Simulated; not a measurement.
**MgSc (Pm-3m): phonon inputs changed**

Aim: a phonon run on MgSc (Pm-3m) at the usual settings, then tests of other inputs against it.

Main program and level: unnamed code; DFT PBEsol, scalar-relativistic, plane waves, PAW.

## 1. Starting point

It takes space group Pm-3m (No. 221, cubic). Conventional cell: a = 3.563 Å, b = 3.563 Å, c = 3.563 Å, α = 90.00°, β = 90.00°, γ = 90.00°. Mg has 8 Sc at 3.09 Å nearest. Nearest to Sc lie 8 Mg at 3.09 Å. Farther neighbours are not listed.

## 2. Zone-centre response

The cell comes from relaxations at this level that are not shown. The zone centre comes first: it holds the modes that light can see, as far as symmetry allows. No field response is asked, since the mesh shows no gap.

Contents of input.yaml:

```yaml
crystal:
  lattice:
    - [3.5628400337, 0.0, 0.0]
    - [0.0, 3.5628400337, 0.0]
    - [0.0, 0.0, 3.5628400337]
  atoms:
    - { symbol: Mg, position: [0.0, 0.0, 0.0] }
    - { symbol: Sc, position: [0.5, 0.5, 0.5] }
kpoints:
  mp_grid: { grid: [12, 12, 12] }
hamiltonian:
  xc: pbesol
scf:
  occupations: { method: methfessel_paxton, width: 0.15 }
output:
  eigenvalues: true
phonons:
  method: dfpt
```

Run with:

```console
$ dft run input.yaml --threads 4 --pin off --max-ram 7168MiB --backend cpu --events-out ev --progress --plain --runs-dir out
```

Numbers of over 12 decimals in the logs are rounded to 6 here.

Output:

```text
Engine: dft, aarch64-unknown-linux-gnu
Pseudopotentials: kind: paw
Pseudopotential: Mg, paw, valence charge 10, recommended cutoff 420 eV (normal), Mg.paw
Pseudopotential: Sc, paw, valence charge 11, recommended cutoff 420 eV (normal), Sc.paw
Functional definition: PBEsol
  exchange = pbesol_x
  correlation = pbesol_c
Crystal: 2 atoms, lattice volume = 45.226 Å³
Basis set: ecut = 420 eV, 895 PW (Γ), exchange–correlation on 48×48×48 points (8 copies of the dense FFT grid, shifted against one another)
Bands: 15, of which v1, the nominal top of the filled ones, is band 11 counted from 1 (10 counted from 0)
Symmetry: 48 space group operations
k-points: 196 of 1728 (irreducible under 8 space group operations, time reversal used)
Non-local potential: Mg, projectors of the file, l = 0: 3, l = 1: 2, l = 2: 1
Non-local potential: Sc, projectors of the file, l = 0: 3, l = 1: 2, l = 2: 3, l = 3: 1
PAW form: soft (Blöchl's): semilocal exchange-correlation on the pseudo side does not see the compensation charge
PAW frozen core: Mg, regenerated for the run's functional, and the local potential with it (the file was generated under x = pbe(κ = 0.804, μ = 0.219515), c = pbe(β = 0.066725))
PAW frozen core: Sc, regenerated for the run's functional, and the local potential with it (the file was generated under x = pbe(κ = 0.804, μ = 0.219515), c = pbe(β = 0.066725))
PAW one-centre angular grid: Mg, 110 points (default); XC on 64 Gauss nodes
PAW one-centre angular grid: Sc, 590 points (default); XC on 64 Gauss nodes
Initial density: superposition of atomic densities (neutral atoms: chi_scale 0, normalization atom), corrected by the library's trained network
Initial wavefunctions: pseudopotential atomic-orbital guess
Functional: x = pbesol(κ = 0.804, μ = 0.123457), c = pbesol(β = 0.046)
SCF iter   1: F=—  HF=-4023.486611 eV  |F-HF|=—  |Δ(HF+E_count)|=         —  Δρ=4.27e-3  dr2=8.96e-3  ethr=1.77e-3  ⟨swp⟩=4.9  Hψ=12893  notcnv=0
preconditioner: auto → none  [metal: Δε(μ)=0.039 eV  Ē_g=3.784 eV  σ=0.150 eV  W_gap=0.21  n_scr=6 (ndim 8)  ℏωp=12.3 eV  f_vac=0.000  D(μ)=2.68/eV (n_scr^D=26)  sad-step TF]
SCF iter   2: F=—  HF=-4023.483713 eV  |F-HF|=—  |Δ(HF+E_count)|=   2.90e-3  S|Δr|=    0.00e0  Δρ=2.60e-3  dr2=3.66e-3  ethr=4.27e-5  ⟨swp⟩=2.0  Hψ=5145  notcnv=0
SCF iter   3: F=—  HF=-4023.482688 eV  |F-HF|=—  |Δ(HF+E_count)|=   1.03e-3  S|Δr|=    0.00e0  Δρ=3.95e-4  dr2=4.29e-5  ethr=1.74e-5  ⟨swp⟩=2.9  Hψ=5167  notcnv=0
SCF iter   4: F=—  HF=-4023.482663 eV  |F-HF|=—  |Δ(HF+E_count)|=   2.45e-5  S|Δr|=    0.00e0  Δρ=1.29e-4  dr2=2.76e-6  ethr=2.04e-7  ⟨swp⟩=2.0  Hψ=5014  notcnv=0
SCF iter   5: F=—  HF=-4023.482660 eV  |F-HF|=—  |Δ(HF+E_count)|=   3.10e-6  S|Δr|=    0.00e0  Δρ=2.31e-5  dr2=3.48e-7  ethr=1.31e-8  ⟨swp⟩=2.0  Hψ=4686  notcnv=0
SCF iter   6: F=—  HF=-4023.482661 eV  |F-HF|=—  |Δ(HF+E_count)|=   1.21e-6  S|Δr|=    0.00e0  Δρ=7.01e-6  dr2=1.21e-8  ethr=1.66e-9  ⟨swp⟩=1.9  Hψ=3320  notcnv=0
SCF iter   7: F=—  HF=-4023.482661 eV  |F-HF|=—  |Δ(HF+E_count)|=   9.68e-9  S|Δr|=    0.00e0  Δρ=6.66e-7  dr2=2.15e-10  ethr=5.77e-11  ⟨swp⟩=2.0  Hψ=5027  notcnv=0
SCF iter   8: F=-4023.482661 eV  HF=-4023.482661 eV  |F-HF|=9.09e-13  |Δ(HF+E_count)|=  7.96e-11  S|Δr|=    0.00e0  Δρ=4.83e-8  dr2=4.34e-13  ethr=1.00e-12  ⟨swp⟩=4.7  Hψ=14135  notcnv=0
SCF 1 converged in 8 iterations: F = -4023.482661 eV  dr2 = 4.34e-13
  greatest PAW one-centre occupation: 1.000 electrons in one spin orbital (limit 2), on the Mg atom at site 0 (counted from 0), in its partial waves of l = 0
DFPT response loops at Γ: preconditioner auto → Kerker (q_TF=auto, 2.401 Å⁻¹) (partly filled bands, converged f_vac=0.000); β = 1.00, the filter's whole step (`scf.mixing.beta` (0.50) is not read by the response loops under this deck's `scf.mixing.preconditioner`; to damp them name `kerker` or `kerker_dos`, under which they read `scf.mixing.beta`, and type it under 1.00, their step now; both keys bind the ground state too); Broyden in place of MSR1
SCF converged after 8 iterations
Stability not checked: this state was not tested for a lower state beside it, because cold or Methfessel-Paxton smearing, or corrected tetrahedra, fill the levels in a way that the test cannot read (fill_not_monotonic; see scf.lower_state_search)
Free energy (F): -4023.482661 eV
Harris-Foulkes:  -4023.482661 eV  (|F-HF|=9.09e-13)
Internal energy: -4023.480587 eV  (E = F + TS)
E sigma→0 (E₀):  -4023.482143 eV
Entropy (-TS):   -0.002074 eV (-1.037 meV/atom)
Fermi energy:    7.756360 eV
--- Per-component energies (eV) ---
  E_band       = -512.802560
  E_kinetic    = 335.217934
  E_local      = -2421.196879  (includes V_loc(G=0)·N_el)
  E_nonlocal   = 180.495302
  E_hartree    = 849.591956
  E_xc         = -131.407904
  E_vxc        = -164.921705  (∫ρ·V_xc dr)
  E_paw        = -1212.711406  (= ΣΔE_a)
  E_vpaw       = -141.581108  (= ΣTr[D̂ρ^β])
  E_aug_tail   = 0.000011  (compensation charges beyond the density's cutoff)
  E_ewald      = -1623.657489
  E_core_change = 0.187887  (= ΣΔE_core)
  E_smearing   = -0.002074  (= −TS)
  E_closure    = -0.000000  (closes the sum)
  Σ components = -4023.482661   (vs F -4023.482661, Δ=0.00e0)
--- Band table (eV; the first three rows and the last of 196) ---
  k-point 0: bands = [... 7 lower, -20.4285, 1.7363, 7.6301, 7.6301, 10.2297, 10.2297, 10.2297, 13.0738]
  k-point 1: bands = [... 7 lower, -20.4280, 1.8268, 7.6031, 7.6660, 10.1143, 10.1143, 10.2387, 12.6206]
  k-point 2: bands = [... 7 lower, -20.4266, 2.0951, 7.4652, 7.7677, 9.8463, 9.8463, 10.2635, 11.8272]
  k-point 195: bands = [... 7 lower, -20.5007, 6.7814, 6.7814, 6.7814, 10.7963, 10.7963, 10.7963, 10.9907]
--- Phonons (Γ-DFPT): 2 representative perturbations + reference, on 196 of 1728 k-points (Σ response iterations 6) ---
  k mesh reduced under 8 symmetry operations, with k and −k counted as one. Each operation leaves every solved perturbation unchanged. A smaller set is not used because it would not reduce the number of displacements times k-points to solve
  ASR residual: 6.334e-5 → 0.000e0 eV/Å²; symmetrization residual: 2.730e-6 eV/Å²
  ASR residual per site (eV/Å²): 6.33e-5 5.34e-6
  Γ frequencies (cm⁻¹): 0.00 0.00 0.00 265.48 265.48 265.48
  non-analytic LO–TO correction: not included (Born effective charges unavailable; polar crystals: no LO–TO splitting at Γ)
```

Run time: 13 s. Hardware: 4 threads of Arm Neoverse N1, shared host; peak memory 0.66 GiB.

In the SCF lines HF is the Harris–Foulkes energy and dr2 the Hartree energy of the density residual, in eV; the loop may stop once dr2 is under the threshold and the program's other checks hold. Hψ counts applications of the Hamiltonian.

Numbers from this step:

* volume per atom: 22.61 Å³
* gap on the k-mesh: 0 eV
* sum-rule residual before enforcement: 6.33e-5 eV/Å²
* point group: m-3m
* highest optical mode at the zone centre (no LO-TO term): 265.5 cm⁻¹
* lowest optical zone-centre mode: 265.5 cm⁻¹

Patterns of degenerate modes are one choice out of their space. Modes at Γ, with each element's share of the kinetic energy:

```
mode  frequency (cm⁻¹)  symmetry  Mg %  Sc %
   1               0.0  acoustic    35    65
   2               0.0  acoustic    35    65
   3               0.0  acoustic    35    65
   4             265.5       T1u    65    35
   5             265.5       T1u    65    35
   6             265.5       T1u    65    35
```

Displacements in mode 5 (265.5 cm⁻¹), the largest set to 1:
```
Mg1  0.00  0.00  1.00
Sc2  0.00  0.00 -0.54
```

Before it was imposed, the acoustic sum rule was missed by 6.3e-5 eV/Å². Small misses are needed for a sound result but don't prove that mesh and cutoff are converged. The lowest optical mode is real, 265 cm⁻¹.

## 3. The dispersion

Stability and thermal properties need the whole zone. Linear response on a 4×4×4 q mesh gives force constants as far as a supercell of that size would.

input.yaml: that of step 2 with these lines changed.

```diff
@@ -18 +18,8 @@
   method: dfpt
+  qmesh: [4, 4, 4]
+  temperatures: { t_max: 1000, t_step: 50 }
+  qpath:
+    path:
+      - [[0.0, 0.0, 0.0], [0.0, 0.5, 0.0], [0.5, 0.5, 0.0], [0.0, 0.0, 0.0], [0.5, 0.5, 0.5], [0.0, 0.5, 0.0]]
+      - [[0.5, 0.5, 0.5], [0.5, 0.5, 0.0]]
+    npoints: 10
```

Output:

```text
[...]
Crystal: 2 atoms, lattice volume = 45.226 Å³
Basis set: ecut = 420 eV, 895 PW (Γ), exchange–correlation on 48×48×48 points (8 copies of the dense FFT grid, shifted against one another)
Bands: 15, of which v1, the nominal top of the filled ones, is band 11 counted from 1 (10 counted from 0)
Symmetry: 48 space group operations
k-points: 84 of 1728
[...]
SCF iter   1: F=—  HF=-4023.486668 eV  |F-HF|=—  |Δ(HF+E_count)|=         —  Δρ=4.28e-3  dr2=9.03e-3  ethr=1.77e-3  ⟨swp⟩=4.9  Hψ=5499  notcnv=0
[...]
SCF iter   8: F=-4023.482661 eV  HF=-4023.482661 eV  |F-HF|=4.55e-13  |Δ(HF+E_count)|=  7.50e-11  S|Δr|=    0.00e0  Δρ=5.19e-8  dr2=5.61e-13  ethr=1.00e-12  ⟨swp⟩=6.0  Hψ=5117  notcnv=0
SCF 1 converged in 8 iterations: F = -4023.482661 eV  dr2 = 5.61e-13
[...]
phonons: the bands overlap, so this run is a metal and interpolates without the dipole-dipole term. If the crystal is really an insulator or semiconductor, its LO-TO splitting is missing
NSCF: frozen V_eff on 84 k-points
[...]
DFPT response loops at q = (0, 0, 0) (fractional): preconditioner auto → Kerker (q_TF=auto, 2.401 Å⁻¹) (partly filled bands, converged f_vac=0.000); β = 1.00, the filter's whole step (`scf.mixing.beta` (0.50) is not read by the response loops under this deck's `scf.mixing.preconditioner`; to damp them name `kerker` or `kerker_dos`, under which they read `scf.mixing.beta`, and type it under 1.00, their step now; both keys bind the ground state too); Broyden in place of MSR1
[...]
SCF converged after 8 iterations
[...]
Free energy (F): -4023.482661 eV
[...]
Internal energy: -4023.480587 eV  (E = F + TS)
E sigma→0 (E₀):  -4023.482143 eV
Entropy (-TS):   -0.002074 eV (-1.037 meV/atom)
Fermi energy:    7.756360 eV
[...]
--- Band table (eV; the first three rows and the last of 84) ---
  k-point 0: bands = [... 7 lower, -20.4285, 1.7363, 7.6301, 7.6301, 10.2297, 10.2297, 10.2297, 13.0738]
  k-point 1: bands = [... 7 lower, -20.4280, 1.8268, 7.6031, 7.6660, 10.1143, 10.1143, 10.2387, 12.6206]
  k-point 2: bands = [... 7 lower, -20.4266, 2.0951, 7.4652, 7.7677, 9.8463, 9.8463, 10.2635, 11.8272]
  k-point 83: bands = [... 7 lower, -20.5007, 6.7814, 6.7814, 6.7814, 10.7963, 10.7963, 10.7963, 10.9907]
--- Phonons (Γ-DFPT): 2 representative perturbations + reference (Σ response iterations 6) ---
  ASR residual: 6.826e-5 → 0.000e0 eV/Å²; symmetrization residual: 2.737e-6 eV/Å²
  ASR residual per site (eV/Å²): 6.83e-5 5.18e-6
  Γ frequencies (cm⁻¹): 0.00 0.00 0.00 265.48 265.48 265.48
--- Phonons (arbitrary-q DFPT): 10 irreducible q on the 4×4×4 mesh ---
  q = [0.0000, 0.0000, 0.0000] (star 1, of the zone-centre solve; hermiticity 1.34e-6, symmetrization 1.23e-12): -0.00 -0.00 0.00 265.48 265.48 265.48
  q = [0.0000, 0.0000, 0.2500] (star 6, 4 solved perturbations in 1848 linear systems a pass and spin channel, the states on 588 of 1728 k-point pairs; hermiticity 1.05e-6, symmetrization 6.13e-13): 100.71 100.71 100.87 241.98 249.88 249.88
[...]
q = [0.0000, 0.2500, -0.5000] (star 12, 6 solved perturbations on 588 of 1728 k-point pairs; hermiticity 7.17e-7, symmetrization 3.02e-8): 92.60 104.40 149.61 229.07 236.70 239.42
[...]
sum rule: each row above includes the acoustic sum rule's correction from the zone centre's row sums; it moved no ω² by more than (0.87 cm⁻¹)²
  mesh force constants: q→R imaginary residual 3.04e-18; ASR residual 6.826e-5 → 0.000e0 eV/Å²; symmetrization residual 6.217e-15 eV/Å²
  interpolated dispersion: 62 rows × 6 modes
  density of states and harmonic sums: on the 20×20×20 q-mesh, interpolated from the force constants of a 4×4×4 supercell (no non-analytic term)
  largest difference from the sums on the solved wave vectors: F 1.18e-2 eV, S 1.58e-5 and C_V 4.01e-6 eV/K
  zero-point energy: 0.066291 eV/cell   skipped modes (ω ≤ 0): 3   left out of the sums: 6.25e-5 of the cell's modes: C_V's classical limit lies that fraction below 3 k_B per atom; for a crystal, a wire or a layer, F and S can be off by more, and a phonons.interpolated_qmesh denser along its periods is the remedy for the sampling
```

The job ended after 6.7 min (4 threads; peak memory 1.7 GiB).

Numbers from this step:

```yaml
sum_rule_residual_before_enforcement: 6.83e-5 eV/Å²
lowest_frequency_on_the_path: 0 cm⁻¹
highest_frequency_on_the_path_or_at_a_solved_wavevector: 265.9 cm⁻¹
mean_frequency: 178.2 cm⁻¹
debye_temperature_second_moment: 352 K
logarithmic_mean_frequency: 164 cm⁻¹
lowest_mode_on_the_q_mesh_acoustic_modes_at_gamma_apart: 51.38 cm⁻¹
zero_point_energy_per_atom: 33.15 meV
heat_capacity_at_300_k: 23.32 J/(mol atoms K)
vibrational_entropy_at_300_k: 31.78 J/(mol atoms K)
edges_of_the_widest_gap_between_branches_on_path_and_mesh: 178.5, 207.7 cm⁻¹
```

Frequencies (cm⁻¹) solved at each irreducible wavevector; negative means imaginary. Frequencies by wavevector, by row:

```
q in reciprocal lattice units  star  mode 1  mode 2  mode 3  mode 4  mode 5  mode 6
                        0 0 0     1       0       0       0   265.5   265.5   265.5
                     0 0 0.25     6   100.7   100.7   100.9     242   249.9   249.9
                     0 0 -0.5     3   132.7   163.7   163.7   207.7   222.8   222.8
                  0 0.25 0.25    12    51.4   124.6     153   216.2     240   261.6
                  0 0.25 -0.5    12    92.6   104.4   149.6   229.1   236.7   239.4
                  0 -0.5 -0.5     3    67.8    67.8   133.9   234.3   251.1   251.1
               0.25 0.25 0.25     8   117.6   117.6   124.8   228.5   249.4   249.4
               0.25 0.25 -0.5    12    98.2   115.4   171.2   224.1   236.7   244.8
               0.25 -0.5 -0.5     6   126.5   126.5   169.7   228.2   240.1   240.1
               -0.5 -0.5 -0.5     1   175.4   175.4   175.4   215.7   215.7   215.7
```

Symmetry leaves 10 wavevectors to solve. The lowest mode among them, the acoustic zeros apart, lies at q = (0, 0.25, 0.25) and is real, 51.4 cm⁻¹.

## 4. Test: SCF threshold 1e-05 eV

The change under test: SCF threshold 1e-05 eV. Left out, the threshold of a response run is 1e-10 eV or tighter, since second derivatives need a tighter ground state than energies do; the typed value is looser. Against the base run the input also has a 2×2×2 q mesh and a cap on SCF iterations.

input.yaml: that of step 3 with these lines changed.

```diff
@@ -14,2 +14,4 @@
   occupations: { method: methfessel_paxton, width: 0.15 }
+  max_iter: 50
+  convergence: { dr2_threshold: 1.0e-05 }
 output:
@@ -18,3 +20,3 @@
   method: dfpt
-  qmesh: [4, 4, 4]
+  qmesh: [2, 2, 2]
   temperatures: { t_max: 1000, t_step: 50 }
```

Output:

```text
[...]
Crystal: 2 atoms, lattice volume = 45.226 Å³
Basis set: ecut = 420 eV, 895 PW (Γ), exchange–correlation on 48×48×48 points (8 copies of the dense FFT grid, shifted against one another)
Bands: 15, of which v1, the nominal top of the filled ones, is band 11 counted from 1 (10 counted from 0)
Symmetry: 48 space group operations
k-points: 84 of 1728
[...]
SCF iter   1: F=—  HF=-4023.486668 eV  |F-HF|=—  |Δ(HF+E_count)|=         —  Δρ=4.28e-3  dr2=9.03e-3  ethr=1.77e-3  ⟨swp⟩=4.9  Hψ=5499  notcnv=0
[...]
SCF iter   5: F=-4023.482661 eV  HF=-4023.482661 eV  |F-HF|=2.83e-7  |Δ(HF+E_count)|=   3.67e-6  S|Δr|=    0.00e0  Δρ=2.30e-5  dr2=3.19e-7  ethr=1.42e-8  ⟨swp⟩=9.0  Hψ=10049  notcnv=0
SCF 1 converged in 5 iterations: F = -4023.482661 eV  dr2 = 3.19e-7
[...]
SCF converged after 5 iterations
[...]
Free energy (F): -4023.482661 eV
[...]
Internal energy: -4023.480588 eV  (E = F + TS)
E sigma→0 (E₀):  -4023.482143 eV
Entropy (-TS):   -0.002073 eV (-1.037 meV/atom)
Fermi energy:    7.756600 eV
[...]
--- Band table (eV; the first three rows and the last of 84) ---
  k-point 0: bands = [... 7 lower, -20.4279, 1.7363, 7.6304, 7.6304, 10.2302, 10.2302, 10.2302, 13.0738]
  k-point 1: bands = [... 7 lower, -20.4274, 1.8268, 7.6034, 7.6664, 10.1148, 10.1148, 10.2392, 12.6207]
  k-point 2: bands = [... 7 lower, -20.4260, 2.0951, 7.4654, 7.7680, 9.8468, 9.8468, 10.2640, 11.8274]
  k-point 83: bands = [... 7 lower, -20.5001, 6.7816, 6.7816, 6.7816, 10.7964, 10.7964, 10.7964, 10.9913]
[...]
ASR residual: 2.185e-2 → 0.000e0 eV/Å²; symmetrization residual: 9.965e-8 eV/Å²
  ASR residual per site (eV/Å²): 2.19e-2 1.56e-2
  Γ frequencies (cm⁻¹): 0.00 0.00 0.00 265.49 265.49 265.49
--- Phonons (arbitrary-q DFPT): 4 irreducible q on the 2×2×2 mesh ---
[...]
interpolated dispersion: 62 rows × 6 modes
[...]
```

Run time: 71 s. Hardware: 4 threads; peak memory 0.84 GiB.

Numbers from this step:

| Item | Value |
| --- | --- |
| sum-rule residual before enforcement | 0.02185 eV/Å² |
| highest frequency on the path or at a solved wavevector | 265.5 cm⁻¹ |
| mean frequency | 177.4 cm⁻¹ |
| Debye temperature (second moment) | 350 K |
| logarithmic mean frequency | 162.9 cm⁻¹ |
| lowest mode on the q mesh (acoustic modes at Γ apart) | 67.81 cm⁻¹ |
| zero-point energy per atom | 32.98 meV |
| heat capacity at 300 K | 23.33 J/(mol atoms K) |
| vibrational entropy at 300 K | 31.93 J/(mol atoms K) |
| edges of the widest gap between branches, on path and mesh | 175.4, 207.7 cm⁻¹ |

Frequencies (cm⁻¹) solved at each irreducible wavevector; negative means imaginary. Frequencies by wavevector, by row:

```
q in reciprocal lattice units  star  mode 1  mode 2  mode 3  mode 4  mode 5  mode 6
                        0 0 0     1       0       0       0   265.5   265.5   265.5
                     0 0 -0.5     3   132.7   163.7   163.7   207.7   222.8   222.8
                  0 -0.5 -0.5     3    67.8    67.8   133.9   234.3   251.1   251.1
               -0.5 -0.5 -0.5     1   175.4   175.4   175.4   215.7   215.7   215.7
```

Patterns of degenerate modes are one choice out of their space. Modes at Γ, with each element's share of the kinetic energy:

(Unchanged from step 2.)

With SCF threshold 1e-05 eV the modes at Γ move by less than 0.1 cm⁻¹.

(Part 1 of 2 ends here.)

[Logs are printed without paths, hosts, clocks, repeated set-up lines and the standing remarks that a program may print on its own settings, such as how far it seeks lower states.]

[Hosts, paths, dates, database ids (printed as entryN), source tags and the programs' standing remarks are cut or masked in the printed files.]
